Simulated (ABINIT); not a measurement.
# A GW chain in ABINIT: Li3OBr (Pm-3m)

Aim: the G0W0 gap of Li3OBr (Pm-3m) on PBEsol with spin-orbit coupling, step by step.

Program: ABINIT 10.8.3. Level of theory: PBEsol and many-body steps on it, plane waves. Results are calculated unless marked as measured.

## (1) The starting structure

The structure is cubic, space group Pm-3m (No. 221). Conventional cell: a = 3.949 Å, b = 3.949 Å, c = 3.949 Å, α = 90.00°, β = 90.00°, γ = 90.00°. Li has 2 O at 1.97 Å and 8 Li at 2.79 Å and 4 Br at 2.79 Å nearest. Br has 12 Li at 2.79 Å nearest. Nearest to O lie 6 Li at 1.97 Å. Farther neighbours and most contacts between anions are not listed.

The cell and positions are those that the Materials Project relaxed with its own functionals (PBE, PBE+U or r2SCAN), kept fixed.

## (2) Ground state

This step: ABINIT 10.8.3; DFT, PBEsol with spin-orbit coupling, plane waves, norm-conserving pseudopotentials.

The ground-state density comes first.

The input, run.abi:

```
acell 3*1.0 Angstrom
rprim 
  3.948643000000 0.000000000000 0.000000000000
  0.000000000000 3.948643000000 0.000000000000
  0.000000000000 0.000000000000 3.948643000000
ntypat 3
znucl 3 35 8
natom 5
typat 1 1 1 2 3
xred 
  0.500000000000 0.000000000000 0.000000000000
  0.000000000000 0.000000000000 0.500000000000
  0.000000000000 0.500000000000 0.000000000000
  0.500000000000 0.500000000000 0.500000000000
  0.000000000000 0.000000000000 0.000000000000
pp_dirpath "pseudos"
pseudos "Li.upf, Br.upf, O.upf"
ecut 36
nspinor 2
ngkpt 4 4 4
nshiftk 1
shiftk 0 0 0
kptopt 1
chksymbreak 0
nband 34
occopt 1
tolvrs 1e-10
nstep 60
prtwf 0
optforces 0
optstress 0
indata_prefix "in"
outdata_prefix "out"
tmpdata_prefix "tmp"
```

On the command line:

```bash
> OMP_NUM_THREADS=1 mpirun -n 4 abinit run.abi > log
```

Numbers of over 12 decimals in the logs are rounded to 6 here.

The program printed:

```text
.Version 10.8.3 of ABINIT. v10.8.2 released Aug 2026.

 Symmetries : space group Pm -3 m (#221); Bravais cP (primitive cubic)
================================================================================
 Values of the parameters that define the memory need of the present run
     intxc =       0    ionmov =       0      iscf =       7    lmnmax =      16
     lnmax =      16     mgfft =      45  mpssoang =       5    mqgrid =    3001
     natom =       5  nloc_mem =       1    nspden =       1   nspinor =       2
    nsppol =       1      nsym =      48    n1xccc =    2501    ntypat =       3
    occopt =       1   xclevel =       2
-    mband =          34        mffmem =           1         mkmem =           3
       mpw =        4337          nfft =       91125          nkpt =          10
================================================================================
  Rough estimation (10% accuracy) of disk space for files :
================================================================================

--------------------------------------------------------------------------------
------------- Echo of variables that govern the present computation ------------
--------------------------------------------------------------------------------
 -outvars: echo values of preprocessed input variables --------
            acell      1.8897261259E+00  1.8897261259E+00  1.8897261259E+00 Bohr

      chksymbreak           0
             ecut      3.60000000E+01 Hartree
-          fftalg         312

              ixc     -116133
              kpt      0.00000000E+00  0.00000000E+00  0.00000000E+00
                       2.50000000E-01  0.00000000E+00  0.00000000E+00
                       5.00000000E-01  0.00000000E+00  0.00000000E+00
                       2.50000000E-01  2.50000000E-01  0.00000000E+00
                       5.00000000E-01  2.50000000E-01  0.00000000E+00
                       5.00000000E-01  5.00000000E-01  0.00000000E+00
                       2.50000000E-01  2.50000000E-01  2.50000000E-01
                       5.00000000E-01  2.50000000E-01  2.50000000E-01
                       5.00000000E-01  5.00000000E-01  2.50000000E-01
                       5.00000000E-01  5.00000000E-01  5.00000000E-01
         kptrlatt        4    0    0      0    4    0      0    0    4
          kptrlen      2.98474154E+01
P           mkmem           3
            natom           5
            nband          34
            ngfft          45      45      45
             nkpt          10
          nspinor           2
            nstep          60
             nsym          48
           ntypat           3
              occ      1.000000  1.000000  1.000000  1.000000  1.000000  1.000000
                       1.000000  1.000000  1.000000  1.000000  1.000000  1.000000
                       1.000000  1.000000  1.000000  1.000000  1.000000  1.000000
                       1.000000  1.000000  1.000000  1.000000  0.000000  0.000000
                       0.000000  0.000000  0.000000  0.000000  0.000000  0.000000
                       0.000000  0.000000  0.000000  0.000000
        optforces           0
        optstress           0
            prtwf           0
            rprim      3.9486430000E+00  0.0000000000E+00  0.0000000000E+00
                       0.0000000000E+00  3.9486430000E+00  0.0000000000E+00
[...]
spgroup         221

           tolvrs      1.00000000E-10

             xred      5.0000000000E-01  0.0000000000E+00  0.0000000000E+00
[...]
znucl        3.00000   35.00000    8.00000

================================================================================

 chkinp: Checking input parameters for consistency.

================================================================================
== DATASET  1 ==================================================================
-   mpi_nproc: 4, omp_nthreads: 1 (-1 if OMP is not activated)

--- !DatasetInfo
iteration_state: {dtset: 1, }
dimensions: {natom: 5, nkpt: 10, mband: 34, nsppol: 1, nspinor: 2, nspden: 1, mpw: 4337, }
cutoff_energies: {ecut:  36.0, pawecutdg:  -1.0, }
electrons: {nelect:   2.20000000E+01, charge:   0.00000000E+00, occopt:   1.00000000E+00, tsmear:   1.00000000E-02, }

 Real(R)+Recip(G) space primitive vectors, cartesian coordinates (Bohr,Bohr^-1):
 R(1)=  7.4618538  0.0000000  0.0000000  G(1)=  0.1340150  0.0000000  0.0000000
 R(2)=  0.0000000  7.4618538  0.0000000  G(2)=  0.0000000  0.1340150  0.0000000
 R(3)=  0.0000000  0.0000000  7.4618538  G(3)=  0.0000000  0.0000000  0.1340150
 Unit cell volume ucvol=  4.1547052E+02 bohr^3
 Angles (23,13,12)=  9.00000000E+01  9.00000000E+01  9.00000000E+01 degrees

 getcut: wavevector=  0.0000  0.0000  0.0000  ngfft=  45  45  45
         ecut(hartree)=     36.000   => boxcut(ratio)=   2.18318

--- Pseudopotential description ------------------------------------------------
- Li Generated using ONCVPSP code by D. R. Hamann
-  3.00000   3.00000  180509                  znucl, zion, pspdat
12 -116133 1 -1 1944                          pspcod,pspxc,lmax,lloc,mmax
     nproj     2     2     0     0
     spin-orbit psp
        nprojso     3     0     0
  pspatm : epsatm=    2.60902526
         --- l  ekb(1:nproj) -->
[...]
spin-orbit 1    0.001427   -0.000365    0.000138
[...]
- 35.00000   7.00000  180509                  znucl, zion, pspdat
12 -116133 2 -1 1110                          pspcod,pspxc,lmax,lloc,mmax
     nproj     2     3     3     0
     spin-orbit psp
        nprojso     4     4     0
  pspatm : epsatm=   10.95331152
         --- l  ekb(1:nproj) -->
[...]
1    5.397627    0.895511    0.010517
             2    2.538838    0.395336    0.000606
  spin-orbit 1    0.408434   -0.256546    0.061347   -0.000368
  spin-orbit 2    0.104500   -0.012246    0.005468   -0.000075
 pspatm: atomic psp has been read  and splines computed

- O Generated using ONCVPSP code by D. R. Hamann
-  8.00000   6.00000  180509                  znucl, zion, pspdat
12 -116133 2 -1 936                           pspcod,pspxc,lmax,lloc,mmax
     nproj     2     2     2     0
     spin-orbit psp
        nprojso     2     2     0
  pspatm : epsatm=    6.23093634
         --- l  ekb(1:nproj) -->
[...]
spin-orbit 1    0.006525    0.002082
  spin-orbit 2   -0.000426    0.000283
 pspatm: atomic psp has been read  and splines computed

   5.50249120E+02                                ecore*ucvol(ha*bohr**3)
--------------------------------------------------------------------------------

_setup2: Arith. and geom. avg. npw (full set) are    4280.891    4280.840

================================================================================

--- !BeginCycle
iteration_state: {dtset: 1, }
solver: {iscf: 7, nstep: 60, nline: 4, wfoptalg: 0, }
tolerances: {tolvrs: 1.00E-10, }

     iter   Etot(hartree)      deltaE(h)  residm     vres2
 ETOT  1  -53.560391887634    -5.356E+01 5.002E-02 2.066E+03
 ETOT  2  -53.335858773197     2.245E-01 2.283E-02 2.255E+03
 ETOT  3  -53.862926638256    -5.271E-01 9.321E-03 2.139E+02
 ETOT  4  -53.899527967151    -3.660E-02 1.360E-03 9.378E-01
 ETOT  5  -53.899524934467     3.033E-06 1.250E-03 8.723E-01
 ETOT  6  -53.899678358547    -1.534E-04 1.025E-03 5.293E-03
 ETOT  7  -53.899679599922    -1.241E-06 2.303E-03 3.884E-04
 ETOT  8  -53.899679626917    -2.700E-08 2.890E-04 3.063E-06
 ETOT  9  -53.899679627583    -6.657E-10 8.700E-04 5.843E-07
 ETOT 10  -53.899679627657    -7.406E-11 3.141E-04 1.685E-09
 ETOT 11  -53.899679627656     8.171E-13 3.745E-04 5.946E-12

 At SCF step   11       vres2   =  5.95E-12 < tolvrs=  1.00E-10 =>converged.

--- !ResultsGS
iteration_state: {dtset: 1, }
comment   : Summary of ground state results
lattice_vectors:
- [  7.4618538,   0.0000000,   0.0000000, ]
- [  0.0000000,   7.4618538,   0.0000000, ]
- [  0.0000000,   0.0000000,   7.4618538, ]
lattice_lengths: [   7.46185,    7.46185,    7.46185, ]
lattice_angles: [ 90.000,  90.000,  90.000, ] # degrees, (23, 13, 12)
lattice_volume:   4.1547052E+02
convergence: {deltae:  8.171E-13, res2:  5.946E-12, residm:  3.745E-04, diffor:  0.000E+00, }
etotal    :  -5.38996796E+01
entropy   :   0.00000000E+00
fermie    :   7.70022346E-02
cartesian_stress_tensor: null
pressure_GPa: null
xred      :
- [  5.0000E-01,   0.0000E+00,   0.0000E+00, Li]
- [  0.0000E+00,   0.0000E+00,   5.0000E-01, Li]
- [  0.0000E+00,   5.0000E-01,   0.0000E+00, Li]
- [  5.0000E-01,   5.0000E-01,   5.0000E-01, Br]
- [  0.0000E+00,   0.0000E+00,   0.0000E+00,  O]
cartesian_forces: null
force_length_stats: {min: null, max: null, mean: null, }

 Integrated electronic density in atomic spheres:
 ------------------------------------------------
 Atom  Sphere_radius  Integrated_density
[...]
================================================================================

 ----iterations are completed or convergence reached----

 Mean square residual over all n,k,spin=   25.548E-07; max=  37.454E-05
 reduced coordinates (array xred) for    5 atoms
       0.500000000000      0.000000000000      0.000000000000
       0.000000000000      0.000000000000      0.500000000000
       0.000000000000      0.500000000000      0.000000000000
       0.500000000000      0.500000000000      0.500000000000
       0.000000000000      0.000000000000      0.000000000000
 rms dE/dt=  0.0000E+00; max dE/dt=  0.0000E+00; dE/dt below (all hartree)
    1       0.000000000000      0.000000000000      0.000000000000
    2       0.000000000000      0.000000000000      0.000000000000
    3       0.000000000000      0.000000000000      0.000000000000
    4       0.000000000000      0.000000000000      0.000000000000
    5       0.000000000000      0.000000000000      0.000000000000

 cartesian coordinates (angstrom) at end:
    1      1.974322     0.000000     0.000000
    2      0.000000     0.000000     1.974322
    3      0.000000     1.974322     0.000000
    4      1.974322     1.974322     1.974322
    5      0.000000     0.000000     0.000000
 length scales=  1.889726125908  1.889726125908  1.889726125908 bohr
              =  1.000000000000  1.000000000000  1.000000000000 angstroms
 prteigrs : about to open file out_EIG
 Fermi (or HOMO) energy (hartree) =   0.07700   Average Vxc (hartree)=  -0.34951
 Eigenvalues (hartree) for nkpt=  10  k points:
 kpt#   1, nband= 34, wtk=  0.01563, kpt=  0.0000  0.0000  0.0000 (reduced coord)
  -1.50716   -1.50716   -1.50487   -1.50487   -1.50487   -1.50487   -0.48215   -0.48215
  -0.44739   -0.44739   -0.04200   -0.04200   -0.03007   -0.03007   -0.03007   -0.03007
   0.05621    0.05621    0.06347    0.06347    0.06347    0.06347    0.24057    0.24057
   0.29985    0.29985    0.29985    0.29985    0.49680    0.50047    0.50367    0.50368
   0.50382    0.50420
 prteigrs : prtvol=0 or 1, do not print more k-points.

--- !EnergyTerms
iteration_state     : {dtset: 1, }
comment             : Components of total free energy in Hartree
kinetic             :  3.11343937417019E+01
hartree             :  1.13938769211515E+01
xc                  : -1.43252684300415E+01
Ewald energy        : -3.35274929389317E+01
psp_core            :  1.32439991135703E+00
local_psp           : -3.60259917551951E+01
non_local_psp       : -1.38735970776980E+01
total_energy        : -5.38996796276559E+01
total_energy_eV     : -1.46668500088278E+03
band_energy         : -1.08361766142630E+01

== END DATASET(S) ==============================================================
================================================================================

 -outvars: echo values of variables after computation  --------
           etotal     -5.3899679628E+01
            nband          34
             nkpt          10
          spgroup         221
 [... the other variables as echoed above ...]

 Calculation completed.
```

It took 38 s on 4 MPI ranks of AMD EPYC 9R14 (Zen 4), shared host; peak memory 0.42 GiB; 2.5 min of CPU time.

This step gave:

```yaml
total_energy: -1466.6850 eV
gap: 4.290 eV
k_of_the_valence_top: 0.5, 0.5, 0
k_of_the_conduction_bottom: 0.5, 0.5, 0
least_direct_gap: 4.290 eV
```

The gap is direct, at (0.500, 0.500, 0.000).

(Continued in part 2 of 3.)

[Paths, hosts, dates, memory and timing lines, banners, echoed tables and standing remarks are left out of the program output.]

[Logs are printed without paths, hosts, clocks, repeated set-up lines and the standing remarks that a program may print on its own settings, such as how far it seeks lower states.]

[Runs of the session that timed out or met a known fault of the program may be left out.]

[Hosts, paths, dates, database ids (printed as entryN), source tags and the programs' standing remarks are cut or masked in the printed files.]

[G0W0 gaps are taken among the corrected bands and points alone; a level outside them can change the order at an edge.]

[Where the unnamed code stands beside ABINIT at settings called matched, ABINIT's density can come from a denser mesh and the files from another edition; pairs whose starting gaps differed by over 0.03 eV were left out, so agreement reads better than it is.]
